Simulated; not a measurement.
# KNdTe2 (R-3m): Hubbard U and Hund's J by constrained RPA, part 2 of 2

Aim: U, U′ and J for the Nd f shell of KNdTe2 (R-3m).

Non-magnetic LDA, then constrained RPA, plane waves, PAW.

So far: Starting point; LDA bands and orbital weights.

## (3) Constrained RPA: Nd f, bands v2 to c5, 4×4×4 mesh, medium accuracy

Constrained RPA screens the interaction with every transition except those inside the target bands, which a later many-body model would treat itself.

This step: constrained RPA on LDA, plane waves, PAW.

Contents of input.yaml:

```yaml
crystal:
  lattice:
    - [-3.62417208, -6.86151906, 3.62417208]
    - [-3.62417208, -3.62417208, 6.86151906]
    - [-6.86151906, -3.62417208, 3.62417208]
  atoms:
    - { symbol: K, position: [0.5, 0.5, 0.5] }
    - { symbol: Nd, position: [0.0, 0.0, 0.0] }
    - { symbol: Te, position: [0.26155, 0.26155, 0.26155] }
    - { symbol: Te, position: [0.73845, 0.73845, 0.73845] }
kpoints:
  mp_grid: { grid: [8, 8, 8] }
hamiltonian:
  xc: lda
scf:
  occupations: { method: gaussian, width: 0.08 }
  n_extra_bands: 21
  max_iter: 150
output:
  crpa:
    kmesh: [4, 4, 4]
    target_bands: [v2, c5]
    projections: [{ species: Nd, l: f, shell: 4 }]
  local_orbitals:
    kmesh: [8, 8, 8]
    orbitals: [{ species: Nd, l: f, shell: 4 }]
    window: { bands: [v2, c5] }
    seedname: lo
```

Launch:

```
> dft run input.yaml --threads 4 --pin off --max-ram 9216MiB --backend cpu --events-out ev --progress --plain --runs-dir out
```

Numbers of over 12 decimals in the logs are rounded to 6 here.

The program printed:

```text
[...]
Crystal: 4 atoms, lattice volume = 147.877 Å³
Basis set: ecut = 420 eV, 2907 PW (Γ)
Bands: 49, of which v1, the nominal top of the filled ones, is band 28 counted from 1 (27 counted from 0)
Symmetry: 12 space group operations
[...]
k-points: 65 of 512
[...]
SCF iter   1: F=—  HF=-22298.156624 eV  |F-HF|=—  |Δ(HF+E_count)|=         —  Δρ=6.58e-3  dr2=4.46e-2  ethr=1.77e-3  ⟨swp⟩=6.1  Hψ=14536  notcnv=0  defer=396
[...]
SCF iter  14: F=-22298.149090 eV  HF=-22298.149090 eV  |F-HF|=2.04e-8  |Δ(HF+E_count)|=   4.08e-9  Δρ=4.49e-6  dr2=1.29e-8  ethr=1.37e-10  ⟨swp⟩=2.0  Hψ=4228  notcnv=0
SCF 1 converged in 14 iterations: F = -22298.149090 eV  dr2 = 1.29e-8
[...]
NSCF: frozen V_eff on 68 k-points
[...]
cRPA screening: q 1/64
cRPA screening: q 2/64
cRPA screening: q 8/64 (q-point 3)
cRPA screening: q 11/64 (q-point 6)
cRPA screening: q 17/64 (q-point 7)
cRPA screening: q 29/64 (q-point 8)
cRPA screening: q 35/64 (q-point 11)
cRPA screening: q 38/64 (q-point 22)
cRPA screening: q 40/64 (q-point 23)
cRPA screening: q 46/64 (q-point 24)
cRPA screening: q 52/64 (q-point 27)
cRPA screening: q 58/64 (q-point 28)
cRPA screening: q 64/64 (q-point 43)
SCF converged after 14 iterations
Free energy (F): -22298.149090 eV
[...]
Internal energy: -22297.970885 eV  (E = F + TS)
E sigma→0 (E₀):  -22298.059988 eV
Entropy (-TS):   -0.178205 eV (-44.551 meV/atom)
Fermi energy:    7.173741 eV
[...]
--- Band table (eV; the first three rows and the last of 65) ---
  k-point 0: bands = [... 24 lower, 6.1644, 6.1644, 7.1760, 7.2129, 7.2129, 7.2671, 7.6203, 7.6978, ... 17 higher]
  k-point 1: bands = [... 24 lower, 5.9720, 6.0660, 7.1809, 7.2108, 7.2117, 7.2619, 7.4319, 7.5540, ... 17 higher]
  k-point 2: bands = [... 24 lower, 5.8572, 5.8885, 7.1884, 7.2009, 7.2075, 7.2416, 7.2710, 7.4005, ... 17 higher]
  k-point 64: bands = [... 24 lower, 6.0679, 6.0679, 7.1646, 7.2118, 7.2118, 7.2671, 7.3914, 7.6268, ... 17 higher]
--- cRPA (band scheme, projected local orbitals): target bands 27..33 (1-based), 7 Wannier function(s), 4×4×4 mesh, 66 bands' worth read of 71 solved, ecut_chi 136.0 eV, v(q+G=0) probe_charge, pair densities all_electron ---
  bands read: the sum over 66 bands ends inside a degenerate multiplet in 2 slots, whose members it reads at an even weight; the widest, k=21: bands 66 to 67 (counted from 1) at 1/2 each
  χ-basis size per q: N_G = 521..556
  window electrons = 3.0000, filled by tetrahedron_uncorrected; constrained ε̄⁻¹(q = 0, 0) head = 0.151132; min gauge Gram eig = 0.6512
  Kanamori averages over each shell's own Wannier functions (sites counted from 0, functions from 1):
    Site 1, 4F, 7 of 7 f orbitals (Wannier functions 1, 2, 3, 4, 5, 6, 7; wannier90's mr 1, 2, 3, 4, 5, 6, 7):
      screened: U = 3.3142 eV, U' = 2.3142 eV, J = 0.4901 eV
      screened f-shell averages: U_bar = F0 = 2.4571 eV, J_bar = 0.6329 eV
      screened, to within: U = 3.7e-3 eV, U' = 3.7e-3 eV, J = 7.4e-4 eV
      screened f-shell averages, to within: U_bar = 2.4e-3 eV, J_bar = 9.5e-4 eV
      bare: V = 24.3993 eV, V' = 22.9949 eV, J = 0.6536 eV
      bare f-shell averages: V_bar = F0 = 23.1956 eV, J_bar = 0.8542 eV
  Hermiticity witness max|P − P†| over intra, direct and exchange elements: 1.78e-14 eV (screened), 4.55e-25 eV (bare)
  Reality witness max|Im| over intra, direct and exchange elements: 2.48e-16 eV (screened), 1.50e-18 eV (bare)
```

Elapsed: 25 min, on 4 threads of Arm Neoverse V1, shared host; peak memory 1.7 GiB.

Numbers from this step:

- U: 3.314 eV
- U prime (inter-orbital): 2.314 eV
- J: 0.4901 eV
- bare V: 24.40 eV
- bare J: 0.6536 eV
- stated bound on U: 0.003647 eV
- U over bare V: 0.1358
- electrons in the window: 3.000
- head of the constrained inverse dielectric matrix: 0.1511
- least eigenvalue of the projection's overlap: 0.6512
- target functions: 7
- bands in the sums: 66
- r.m.s. miss of the model bands: 0.002091 eV
- width of the target bands: 0.5332 eV
- weight of the projected orbitals in the window: 0.9360

On the Nd f shell, screening brings the on-site interaction from 24.4 eV down to U = 3.31 eV.

Kanamori averages over each shell's functions. Crpa shells, by row:

| site | element | shell | orbitals | U (eV) | U' (eV) | J (eV) | bare V (eV) | bare V' (eV) | bare J (eV) | bound on U (eV) |
| --- | --- | --- | --- | --- | --- | --- | --- | --- | --- | --- |
| 2 | Nd | 4F | 7 | 3.314 | 2.314 | 0.4901 | 24.4 | 22.99 | 0.6536 | 0.003647 |

Density-density elements U_iijj, eV. U matrix, by row:

| orbital | Nd2 fz3 | Nd2 fxz2 | Nd2 fyz2 | Nd2 fz(x2-y2) | Nd2 fxyz | Nd2 fx(x2-3y2) | Nd2 fy(3x2-y2) |
| --- | --- | --- | --- | --- | --- | --- | --- |
| Nd2 fz3 | 3.069 | 2.53 | 2.53 | 2.26 | 2.312 | 1.852 | 1.852 |
| Nd2 fxz2 | 2.53 | 3.399 | 2.294 | 2.428 | 2.488 | 2.037 | 2.034 |
| Nd2 fyz2 | 2.53 | 2.294 | 3.399 | 2.428 | 2.488 | 2.034 | 2.037 |
| Nd2 fz(x2-y2) | 2.26 | 2.428 | 2.428 | 3.241 | 2.594 | 2.372 | 2.372 |
| Nd2 fxyz | 2.312 | 2.488 | 2.488 | 2.594 | 3.379 | 2.418 | 2.418 |
| Nd2 fx(x2-3y2) | 1.852 | 2.037 | 2.034 | 2.372 | 2.418 | 3.356 | 2.819 |
| Nd2 fy(3x2-y2) | 1.852 | 2.034 | 2.037 | 2.372 | 2.418 | 2.819 | 3.356 |

Exchange elements U_ijji, eV. J matrix, by row:

| orbital | Nd2 fz3 | Nd2 fxz2 | Nd2 fyz2 | Nd2 fz(x2-y2) | Nd2 fxyz | Nd2 fx(x2-3y2) | Nd2 fy(3x2-y2) |
| --- | --- | --- | --- | --- | --- | --- | --- |
| Nd2 fz3 | - | 0.337 | 0.337 | 0.685 | 0.735 | 0.347 | 0.347 |
| Nd2 fxz2 | 0.337 | - | 0.597 | 0.507 | 0.5 | 0.462 | 0.467 |
| Nd2 fyz2 | 0.337 | 0.597 | - | 0.507 | 0.5 | 0.467 | 0.462 |
| Nd2 fz(x2-y2) | 0.685 | 0.507 | 0.507 | - | 0.358 | 0.609 | 0.609 |
| Nd2 fxyz | 0.735 | 0.5 | 0.5 | 0.358 | - | 0.594 | 0.594 |
| Nd2 fx(x2-3y2) | 0.347 | 0.462 | 0.467 | 0.609 | 0.594 | - | 0.269 |
| Nd2 fy(3x2-y2) | 0.347 | 0.467 | 0.462 | 0.609 | 0.594 | 0.269 | - |

Projected local orbitals of the target window. The electronic bands at the labelled points (eV, zero at the Fermi level; # counts the bands kept):

| point | #1 | #2 | #3 | #4 | #5 |
| --- | --- | --- | --- | --- | --- |
| Γ | 0.00 | 0.04 | 0.04 | 0.09 | 0.45 |
| halfway | 0.00 | 0.04 | 0.04 | 0.09 | 0.29 |
| T | -0.01 | 0.04 | 0.04 | 0.09 | 0.22 |
| halfway | 0.00 | 0.02 | 0.04 | 0.07 | 0.12 |
| H2 | 0.00 | 0.01 | 0.01 | 0.03 | 0.07 |
| jump to H0 | 0.00 | 0.01 | 0.01 | 0.03 | 0.07 |
| halfway | -0.01 | 0.00 | 0.02 | 0.03 | 0.07 |
| L | -0.01 | 0.00 | 0.02 | 0.04 | 0.06 |
| halfway | 0.01 | 0.03 | 0.03 | 0.07 | 0.10 |
| Γ | 0.00 | 0.04 | 0.04 | 0.09 | 0.45 |
| halfway | 0.01 | 0.02 | 0.03 | 0.06 | 0.11 |
| S0 | 0.00 | 0.01 | 0.01 | 0.03 | 0.07 |
| jump to S2 | 0.00 | 0.01 | 0.01 | 0.03 | 0.07 |
| halfway | -0.01 | -0.01 | 0.02 | 0.04 | 0.07 |
| F | -0.01 | -0.01 | 0.02 | 0.04 | 0.07 |
| halfway | 0.01 | 0.03 | 0.04 | 0.07 | 0.10 |
| Γ | 0.00 | 0.04 | 0.04 | 0.09 | 0.45 |

The same for Kohn-Sham, solved directly:

| point | #1 | #2 | #3 | #4 | #5 |
| --- | --- | --- | --- | --- | --- |
| Γ | 0.00 | 0.04 | 0.04 | 0.09 | 0.45 |
| T | -0.01 | 0.04 | 0.04 | 0.09 | 0.22 |
| H2 | 0.00 | 0.00 | 0.01 | 0.03 | 0.07 |
| H0 | 0.00 | 0.00 | 0.01 | 0.03 | 0.07 |
| L | -0.01 | 0.00 | 0.02 | 0.04 | 0.06 |
| Γ | 0.00 | 0.04 | 0.04 | 0.09 | 0.45 |
| S0 | 0.00 | 0.00 | 0.01 | 0.03 | 0.07 |
| S2 | 0.00 | 0.00 | 0.01 | 0.03 | 0.07 |
| F | -0.01 | -0.01 | 0.02 | 0.04 | 0.07 |
| Γ | 0.00 | 0.04 | 0.04 | 0.09 | 0.45 |

The first set of electronic bands as a text plot (rows in eV; labels by their first letter):

```
    0.5 |**                            *
    0.5 |                             * *                       *
    0.5 |  **                         *                         *
    0.4 |    *                         **
    0.4 |*    *                      ** *                      **
    0.4 |     *                      *   *
    0.4 |                                *                     *
    0.4 | *    *                    *
    0.3 |                            *                        **
    0.3 |                                 *                   *
    0.3 |      **                  *     *                   *
    0.3 |  *                      *       *            *
    0.2 |        *           *****         *          * ******
    0.2 |   *****                 *
    0.2 |       * *         *       *                 **    * *
    0.2 |        * *             *        * *        *  *
    0.2 |        *              *          *        **   ***
    0.1 |         * *       ****   *         *               *
    0.1 |         *  *    **                *      *
    0.1 |********  ********       * *******  ****** *       * ***
    0.1 |        *** ***************       ** ****************
    0.0 |********** *      ******  ************     ******* *****
    0.0 |        *******************      ********************
    0.0 |************************  ********  ********************
         Γ   T        H|H    L         Γ         S|S   F        Γ
```

Onsite levels, by row:

| orbital | level less Fermi level (eV) |
| --- | --- |
| Nd2 fz3 | 0.1104 |
| Nd2 fxz2 | 0.0797 |
| Nd2 fyz2 | 0.0797 |
| Nd2 fz(x2-y2) | 0.0613 |
| Nd2 fxyz | 0.0473 |
| Nd2 fx(x2-3y2) | 0.092 |
| Nd2 fy(3x2-y2) | 0.092 |

Largest distinct elements between sites. Hoppings, by row:

| from | to | cell | distance (Å) | t (eV) |
| --- | --- | --- | --- | --- |
| Nd2 fx(x2-3y2) | Nd2 fx(x2-3y2) | 1 0 -1 | 4.578 | 0.0494 |
| Nd2 fz3 | Nd2 fz3 | 0 -1 1 | 4.578 | 0.0443 |
| Nd2 fxz2 | Nd2 fxz2 | 0 -1 1 | 4.578 | 0.0403 |
| Nd2 fxz2 | Nd2 fx(x2-3y2) | 0 -1 1 | 4.578 | -0.0225 |
| Nd2 fz3 | Nd2 fz(x2-y2) | -1 1 0 | 4.578 | 0.0194 |
| Nd2 fxz2 | Nd2 fx(x2-3y2) | 1 -1 0 | 4.578 | -0.0175 |
| Nd2 fz(x2-y2) | Nd2 fz(x2-y2) | -1 0 1 | 4.578 | -0.0172 |
| Nd2 fx(x2-3y2) | Nd2 fx(x2-3y2) | -2 0 2 | 9.157 | 0.013 |
| Nd2 fyz2 | Nd2 fy(3x2-y2) | -1 0 1 | 4.578 | 0.0128 |
| Nd2 fy(3x2-y2) | Nd2 fy(3x2-y2) | -1 1 0 | 4.578 | 0.0118 |
| Nd2 fxz2 | Nd2 fxz2 | 0 -2 2 | 9.157 | 0.0109 |
| Nd2 fy(3x2-y2) | Nd2 fxyz | 0 1 -1 | 4.578 | -0.0101 |

## (4) Results

| Item | Value |
| --- | --- |
| Nd f | U 3.31 eV, U′ 2.31 eV, J 0.49 eV, bare V 24.4 eV |
| method | constrained RPA on non-magnetic LDA, 4×4×4 mesh, static |

In words: For Nd f, screening cuts the on-site interaction from 24.40 eV to 3.31 eV (14 %), while J goes only from 0.65 eV to 0.49 eV: the monopole is screened far more than the multipoles. U − 2J differs from U′ by +0.02 eV, so the Kanamori relation holds well. U is 6.2 times the width of the target bands. The parent state is non-magnetic and the interaction static (zero frequency); U depends on the window and the orbitals, so it belongs to this model alone. The bands cross the Fermi level under this constraint, which need not be the crystal's state: magnetic order, correlation or a lattice distortion may open a gap.

[Paths, hosts, dates, memory and timing lines, banners, echoed tables and standing remarks are left out of the program output.]

[Logs are printed without paths, hosts, clocks, repeated set-up lines and the standing remarks that a program may print on its own settings, such as how far it seeks lower states.]

[Runs of the session that timed out or met a known fault of the program may be left out.]

[Hosts, paths, dates, database ids (printed as entryN), source tags and the programs' standing remarks are cut or masked in the printed files.]
